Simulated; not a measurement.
# LiTaF6 (R-3): H_i (bond centre, by F), q = +1, part 2 of 2

How does the lattice of LiTaF6 (R-3) respond to H_i (bond centre, by F) at charge +1, and which states lie at the filling edge? The model is a cell of 64 host atoms with 1 H put in.

Plane-wave PAW DFT, PBEsol; relaxation and single points of a defect supercell at fixed charge in a uniform background.

So far: Starting point; Relaxation, PBEsol.

**2. Relaxation, PBEsol (continued)**

Level of this step: plane-wave PAW DFT, PBEsol; relaxation of all atoms of a defect supercell at fixed charge in a uniform background.

The steps of the relaxation (22 of 27):

| step | energy less that of the first step (eV) | largest force component (eV/Å) |
| --- | --- | --- |
| 1 | 0.0000 | 28.9217 |
| 2 | -9.5232 | 9.8717 |
| 3 | -12.9151 | 4.6507 |
| 5 | -14.7195 | 1.8536 |
| 6 | -15.0537 | 1.2270 |
| 7 | -15.2332 | 0.8272 |
| 8 | -15.3639 | 0.5968 |
| 10 | -15.6402 | 0.6096 |
| 11 | -15.7933 | 0.4556 |
| 12 | -15.8449 | 0.3880 |
| 13 | -15.8647 | 0.2688 |
| 15 | -15.8994 | 0.0990 |
| 16 | -15.9013 | 0.0468 |
| 17 | -15.9038 | 0.1449 |
| 18 | -15.9081 | 0.0480 |
| 20 | -15.9123 | 0.0639 |
| 21 | -15.9135 | 0.0337 |
| 22 | -15.9144 | 0.0364 |
| 23 | -15.9151 | 0.0349 |
| 25 | -15.9162 | 0.0438 |
| 26 | -15.9164 | 0.0206 |
| 27 | -15.9165 | 0.0071 |

The atoms that moved most (Å, from the sites as typed, ahead of the random displacement, the mean shift of all atoms taken out):

| atom | dx | dy | dz | length |
| --- | --- | --- | --- | --- |
| H65 | -0.408 | -0.964 | 1.541 | 1.863 |
| F27 | 0.384 | 0.174 | -0.390 | 0.574 |
| Li25 | -0.476 | 0.012 | 0.028 | 0.477 |
| F23 | -0.179 | 0.241 | -0.367 | 0.474 |
| F39 | -0.268 | 0.092 | -0.234 | 0.368 |
| F22 | -0.267 | -0.115 | 0.168 | 0.336 |
| F43 | 0.237 | 0.127 | -0.185 | 0.326 |
| F47 | -0.205 | 0.137 | -0.206 | 0.322 |

The largest force component ends at 0.0071 eV/Å, within the tolerance of 0.01 eV/Å. The energy fell by 15.92 eV, counted from the randomly displaced start.

Neighbours of H65 at the end:

| atom | distance (Å) |
| --- | --- |
| F31 | 1.118 |
| F27 | 1.176 |
| Li25 | 2.324 |
| F46 | 2.556 |
| F32 | 2.740 |
| F29 | 2.745 |
| Ta58 | 2.881 |
| F44 | 3.076 |
| Ta50 | 3.090 |

Among the atoms that came to bonding distance: F27–H65 1.18 Å (from 3.51).

**3. Single point on the relaxed structure**

This run also reports how far each state near the gap is spread.

qp1.point/input.yaml

```yaml
crystal:
  checkpoint: "../qp1.relax_smeared.run"
  host: checkpoint
total_charge: 1
basis:
  ecutwfc: 420
  xc_grid: 2
hamiltonian:
  xc: pbesol
kpoints:
  mp_grid: { grid: [1, 1, 1] }
scf:
  occupations: { method: fermi_dirac, width: 0.01 }
  max_iter: 60
output:
  forces: true
  eigenvalues: true
  charged_corrections:
    epsilon: 2.05
    static_epsilon: 6.02
    defect_position: [0.438652, 0.534757, 0.587582]
  eigenstates: { localisation: true }
  populations: true
  band_densities: [{ bands: [v1, v1] }, { bands: [c1, c1] }]
  write_density: true
  write_potential: true
  volumetric_format: npy
checkpoint:
  read: "../qp1.relax_smeared.run"
  write: "../qp1.point.run"
  compress: false
  write_wavefunctions: false
  write_every: 100000
```

Started as:

```console
$ dft run input.yaml --threads 4 --pin off --max-ram 7536MiB --backend cpu --events-out ev --progress --plain --runs-dir out
```

Numbers of over 12 decimals in the logs are rounded to 6 here.

The program printed:

```text
[...]
crystal.checkpoint: the structure is that of <dir>, a `relax` run, at its step 27: its result, under pbesol at a charge of 1 e; 65 atoms read, 0 with a starting moment; crystal.structure_sha256 for this input is
[...]
Crystal: 65 atoms, lattice volume = 974.976 Å³
Basis set: ecut = 420 eV, 19063 PW (Γ), exchange–correlation on 150×150×150 points (8 copies of the dense FFT grid, shifted against one another)
Bands: 297, of which v1, the nominal top of the filled ones, is band 232 counted from 1 (231 counted from 0)
Symmetry: 1 space group operations
[...]
k-points: 1
[...]
Stability of the state it starts from, as read at its close in the unpolarized treatment: not read negative (Ritz values of 1 − χ₀K, real part plus size of imaginary part, from 1.0 to 1.2, by its mixing steps under no symmetry)
[...]
SCF iter   1: F=—  HF=-118589.187694 eV  |F-HF|=—  |Δ(HF+E_count)|=         —  Δρ=1.22e-6  dr2=1.61e-8  ethr=1.10e-11  ⟨swp⟩=5.0  Hψ=751  notcnv=0
[...]
SCF iter   2: F=-118589.187694 eV  HF=-118589.187694 eV  |F-HF|=4.37e-10  |Δ(HF+E_count)|=  3.64e-10  Δρ=5.03e-7  dr2=5.73e-9  ethr=3.48e-12  ⟨swp⟩=8.0  Hψ=1551  notcnv=0
SCF 1 converged in 2 iterations: F = -118589.187694 eV  dr2 = 5.73e-9
[...]
SCF converged after 2 iterations
Free energy (F): -118589.187694 eV
[...]
Internal energy: -118589.187694 eV  (E = F + TS)
E sigma→0 (E₀):  -118589.187694 eV
Fermi energy:    2.122151 eV
[...]
--- Forces (eV/Å), atoms counted from 1 ---
  atom   1  Li    -0.00024252     0.00097606     0.00055000
  atom   2  Ta    -0.00008117    -0.00013000     0.00013523
  [... 10 atoms left out ...]
  atom  13  F     -0.00023027    -0.00210892    -0.00014091
  [... 5 atoms left out ...]
  atom  19  F      0.00103076    -0.00044782     0.00096104
  [... 5 atoms left out ...]
  atom  25  Li    -0.00002403    -0.00477243     0.00091247
  [... 1 atom left out ...]
  atom  27  F      0.00219172     0.00154554     0.00053405
  [... 3 atoms left out ...]
  atom  31  F     -0.00399219     0.00008934    -0.00052038
  [... 4 atoms left out ...]
  atom  36  F     -0.00027902    -0.00055916     0.00071252
  [... 9 atoms left out ...]
  atom  46  F      0.00020215     0.00073963    -0.00066517
  [... 9 atoms left out ...]
  atom  56  F     -0.00078951     0.00092772     0.00171748
  [... 1 atom left out ...]
  atom  58  Ta     0.00449508     0.00449253    -0.00706295
  [... 6 atoms left out ...]
  atom  65  H     -0.00222846    -0.00339236     0.00378164
  max |Σ_I F_I| component: 1.04e-5 eV/Å
--- Charged-cell corrections in eV (Makov–Payne, q = +1.000 e, ε = 2.050 of the electrons, 6.020 with the ions) ---
[...]
E_corr1          = +1.023001  (monopole, q²α_M/2εL)
  F Makov-Payne    = n/a  (the rows are of the electrons' constant alone; dft place-levels tells what screens the charge)
[...]
--- Band table (eV) ---
[...]
--- Löwdin populations: 65 sites ---
  site symbol       q [e]
     0     Li      2.2385
     1     Ta     10.9044
  [... 10 atoms left out ...]
    12      F      7.4043
  [... 5 atoms left out ...]
    18      F      7.3893
  [... 5 atoms left out ...]
    24     Li      2.2172
  [... 1 atom left out ...]
    26      F      7.4142
  [... 3 atoms left out ...]
    30      F      7.4024
  [... 4 atoms left out ...]
    35      F      7.3686
  [... 9 atoms left out ...]
    45      F      7.4208
  [... 9 atoms left out ...]
    55      F      7.4043
  [... 1 atom left out ...]
    57     Ta     10.9013
  [... 6 atoms left out ...]
    64      H      0.5446
  spilling = 0.003786 (of n_electrons = 464.000000)
--- Band densities, each state counted as filled ---
  window                                       electrons  max residual (eV)  cut levels
  bands: [v1, v1]                               2.000000             3.3e-9           0
  bands: [c1, c1]                               2.000000             2.3e-5           0
```

Elapsed: 11 s, on 4 threads of Arm Neoverse N1, shared host; peak memory 1.1 GiB; 41 s of CPU time.

From eigenstates.tsv, first k-point; energies on the run's zero. The participation number counts the atoms that a state is spread over, of 65; bands count from 0.

| spin | band | energy (eV) | occupation | participation | largest share on | share |
| --- | --- | --- | --- | --- | --- | --- |
| both | 226 | -0.959 | 2.00 | 15.6 | F11 | 0.09 |
| both | 227 | -0.952 | 2.00 | 19.9 | F40 | 0.09 |
| both | 228 | -0.929 | 2.00 | 19.4 | F40 | 0.08 |
| both | 229 | -0.848 | 2.00 | 13.4 | F45 | 0.10 |
| both | 230 | -0.827 | 2.00 | 14.1 | F45 | 0.09 |
| both | 231 | -0.708 | 2.00 | 16.0 | F4 | 0.07 |
| both | 232 | 4.958 | 0.00 | 4.3 | Ta58 | 0.42 |
| both | 233 | 4.961 | 0.00 | 2.7 | Ta58 | 0.59 |
| both | 234 | 5.088 | 0.00 | 2.7 | Ta50 | 0.59 |
| both | 235 | 5.093 | 0.00 | 4.3 | Ta50 | 0.42 |
| both | 236 | 5.228 | 0.00 | 2.7 | Ta58 | 0.59 |

Under PBEsol at the zone centre alone, the highest filled state is spread over 16 of 65 atoms, and the lowest empty one, 5.67 eV above it, is spread over 4 of 65 atoms.

Valence electrons by atom (Löwdin), nearest atoms first, with the excess over far atoms of the same element, which can also hold differences between inequivalent host sites (the log counts sites from 0):

| atom | distance from the centre (Å) | electrons | excess |
| --- | --- | --- | --- |
| F31 | 0.99 | 7.402 | -0.026 |
| Ta58 | 1.12 | 10.901 | -0.006 |
| H65 | 1.87 | 0.545 | - |
| F13 | 1.99 | 7.404 | -0.024 |
| F46 | 2.00 | 7.421 | -0.008 |
| F19 | 2.13 | 7.389 | -0.039 |
| F56 | 2.27 | 7.404 | -0.024 |
| F36 | 2.96 | 7.369 | -0.060 |

Smooth density of the highest filled band in the ac plane at fractional y = 0.535, through the centre, with atoms of Ta and F and H within 0.45 Å of it.

Ten steps, logarithmic in the rise over the least value, from '_' (-0.03 × 1e-2 Å⁻³) to '@' (1.85 × 1e-2 Å⁻³), each cell a mean:
```
..................................................::::::::::..
::................................................::==****++--
::::::..--............::..............::........::::++%%@@%%**
--::::::__::......................................::--**%%%%##
--::----::........................................::::::==++++
::::::--::::....................................::::------::::
::..::::::::......................................::++**##++--
::....::........................................::::==##@@%%**
==::::__::::....................................::::::++%%@@##
==::----::__..........::................::........::::::==****
::::::--::::....................................::::::::::::--
::..::::::::....................................::::::::::....
..................................................::::::::::..
::..............................................::::==**##**--
--::..::..............::................::......::::++%%@@@@##
==::::..::........................................::--**%%@@##
--::::::::........................................::::--++****
::..::::::::....................................::::----::::--
::..::::::::......................................::++##**++::
::::..::..............................::......::::::==%%@@%%++
--::::..::::....................................::::--++%%@@##
--::------............::..............::::........::..--==**++
::::----::::....................................::::::::::::::
....::::::....................................::::::::::::....
```
Columns run along a (11.1 Å), rows up along c (11.1 Å). Atoms in or near the plane, at fractional coordinates: Ta at (0.00, 0.99), Ta at (0.01, 0.50), F at (0.40, 0.85), Ta at (0.51, 0.00), H at (0.41, 0.74).

Smooth density of the lowest empty band in the ac plane at fractional y = 0.535, through the centre, with atoms of Ta and F and H within 0.45 Å of it.

Ten steps, logarithmic in the rise over the least value, from '0' (0.00 Å⁻³) to '9' (0.57 Å⁻³), each cell a mean:
```
0000000000014676200000000000000
0000000000000123420000000000000
0000000000000002441000000000000
0000000000000000221000000000000
0000000000001110000000000000000
0000000000001210000000000000000
0000000000000111000000000000000
0000000000000000000000000000000
0000000000000011000000000000000
0000000000233235420000000000000
0000000000147766752000000000000
0000000000026997663000000000000
0000000000001577421000000000000
0000000000000146530000000000000
0000000000000035652000000000000
0000000000000002442000000000000
0000000000000000111000000000000
0000000000000000000000000000000
0000000000000000000000000000000
0000000000000000000000000000000
0000000000000111000000000000000
0000000000000344200000000000000
0000000000124356530000000000000
0000000000136775531000000000000
```
Columns run along a (11.1 Å), rows up along c (11.1 Å). Atoms in or near the plane, at fractional coordinates: Ta at (0.00, 0.99), Ta at (0.01, 0.50), F at (0.40, 0.85), Ta at (0.51, 0.00), H at (0.41, 0.74).

Electrostatic potential energy in the ac plane at fractional y = 0.535, through the centre, with atoms of Ta and F and H within 0.45 Å of it. With pseudopotentials it is smooth inside the atoms' cores, unlike the true potential.

Values in eV, 13 rows by 16 columns, each cell a mean:
```
-41 -16   4   8   8   6  -5 -29 -40 -16   4   8   9   7  -4 -32
-10  -6   4   8   8   6 -24 -16  -9  -5   3   7   9   8   6   0
  7   6   7   8   8   6  -4  -5   5   6   7   8   9   9   9   8
  9   9   9   9   8   6  -4   0   6   8   8   9   9   8   8   9
  7   9   9   9   8   6  -8  -1   5   7   8   9   8   7   4   5
 -8   5   8   9   8   5  -7 -18  -8   4   8   9   8   4  -9 -21
-39 -10   6   9   8   6  -7 -36 -38 -10   5   8   8   6 -10 -40
-29 -15   3   8   9   8   1  -9 -25 -14   1   7   9   8   3 -12
  3   2   6   8   8   8   8   6   3   2   5   7   8   9   8   6
  8   8   8   9   9   8   8   8   8   7   8   8   9   9   9   9
  9   9   9   9   8   7   7   7   8   8   8   8   8   7   6   7
  3   8   9   9   8   5  -1  -3   3   7   8   8   8   5  -3  -4
-26  -1   8   9   8   4 -12 -35 -25  -1   7   8   8   4 -17 -38
```
Columns run along a (11.1 Å; values clipped at the 3rd and 97th percentile), rows up along c (11.1 Å). Atoms in or near the plane, at fractional coordinates: Ta at (0.00, 0.99), Ta at (0.01, 0.50), F at (0.40, 0.85), Ta at (0.51, 0.00), H at (0.41, 0.74).

**4. Results**

```
charge                                                                 : +1
total moment                                                           : none, the run has no spin polarisation
energy gained in the first finished relaxation of this state as set up : 15.92 eV, from the start as set up
largest displacement from the places given at the start                : 1.86 Å
neighbours of H65                                                      : F 1.12, F 1.18, Li 2.32, F 2.56, F 2.74, F 2.75 Å
highest filled state at the first k-point                              : spread over 16 of 65 atoms
lowest empty state at the first k-point                                : 5.67 eV above it, spread over 4 of 65 atoms
```

At charge +1 the cell relaxes by 15.92 eV from its start (a figure that depends in part on that start) in its first finished relaxation; after the last one (PBEsol) atoms stand up to 1.86 Å from the places given at the start; at the first k-point the highest filled state is spread over 16 of 65 atoms and the lowest empty one lies 5.67 eV above it. The energy fell by 15.917 eV from the randomly displaced start; against the sites as typed, H65 ends farthest off, by 1.86 Å, once the mean shift is taken out. H65 ends 1.87 Å from where it was put, so the defect's name tells the start alone. Limits: sampling at the zone centre alone can move energies of charged and open-shell states by tenths of an eV or more in cells of this size; PBEsol makes the gap too small and tends to spread out bound carriers; spin–orbit coupling, which can matter with heavy atoms, is left out.

[Logs are printed without paths, hosts, clocks, repeated set-up lines and the standing remarks that a program may print on its own settings, such as how far it seeks lower states.]

[Hosts, paths, dates, database ids (printed as entryN), source tags and the programs' standing remarks are cut or masked in the printed files.]

[A defect's name tells the site on which it was built; relaxed atoms can leave that site.]

[For some hosts the program warned that the k-mesh of the response run may be too coarse for force constants and the static dielectric constant; such warnings are not shown here.]
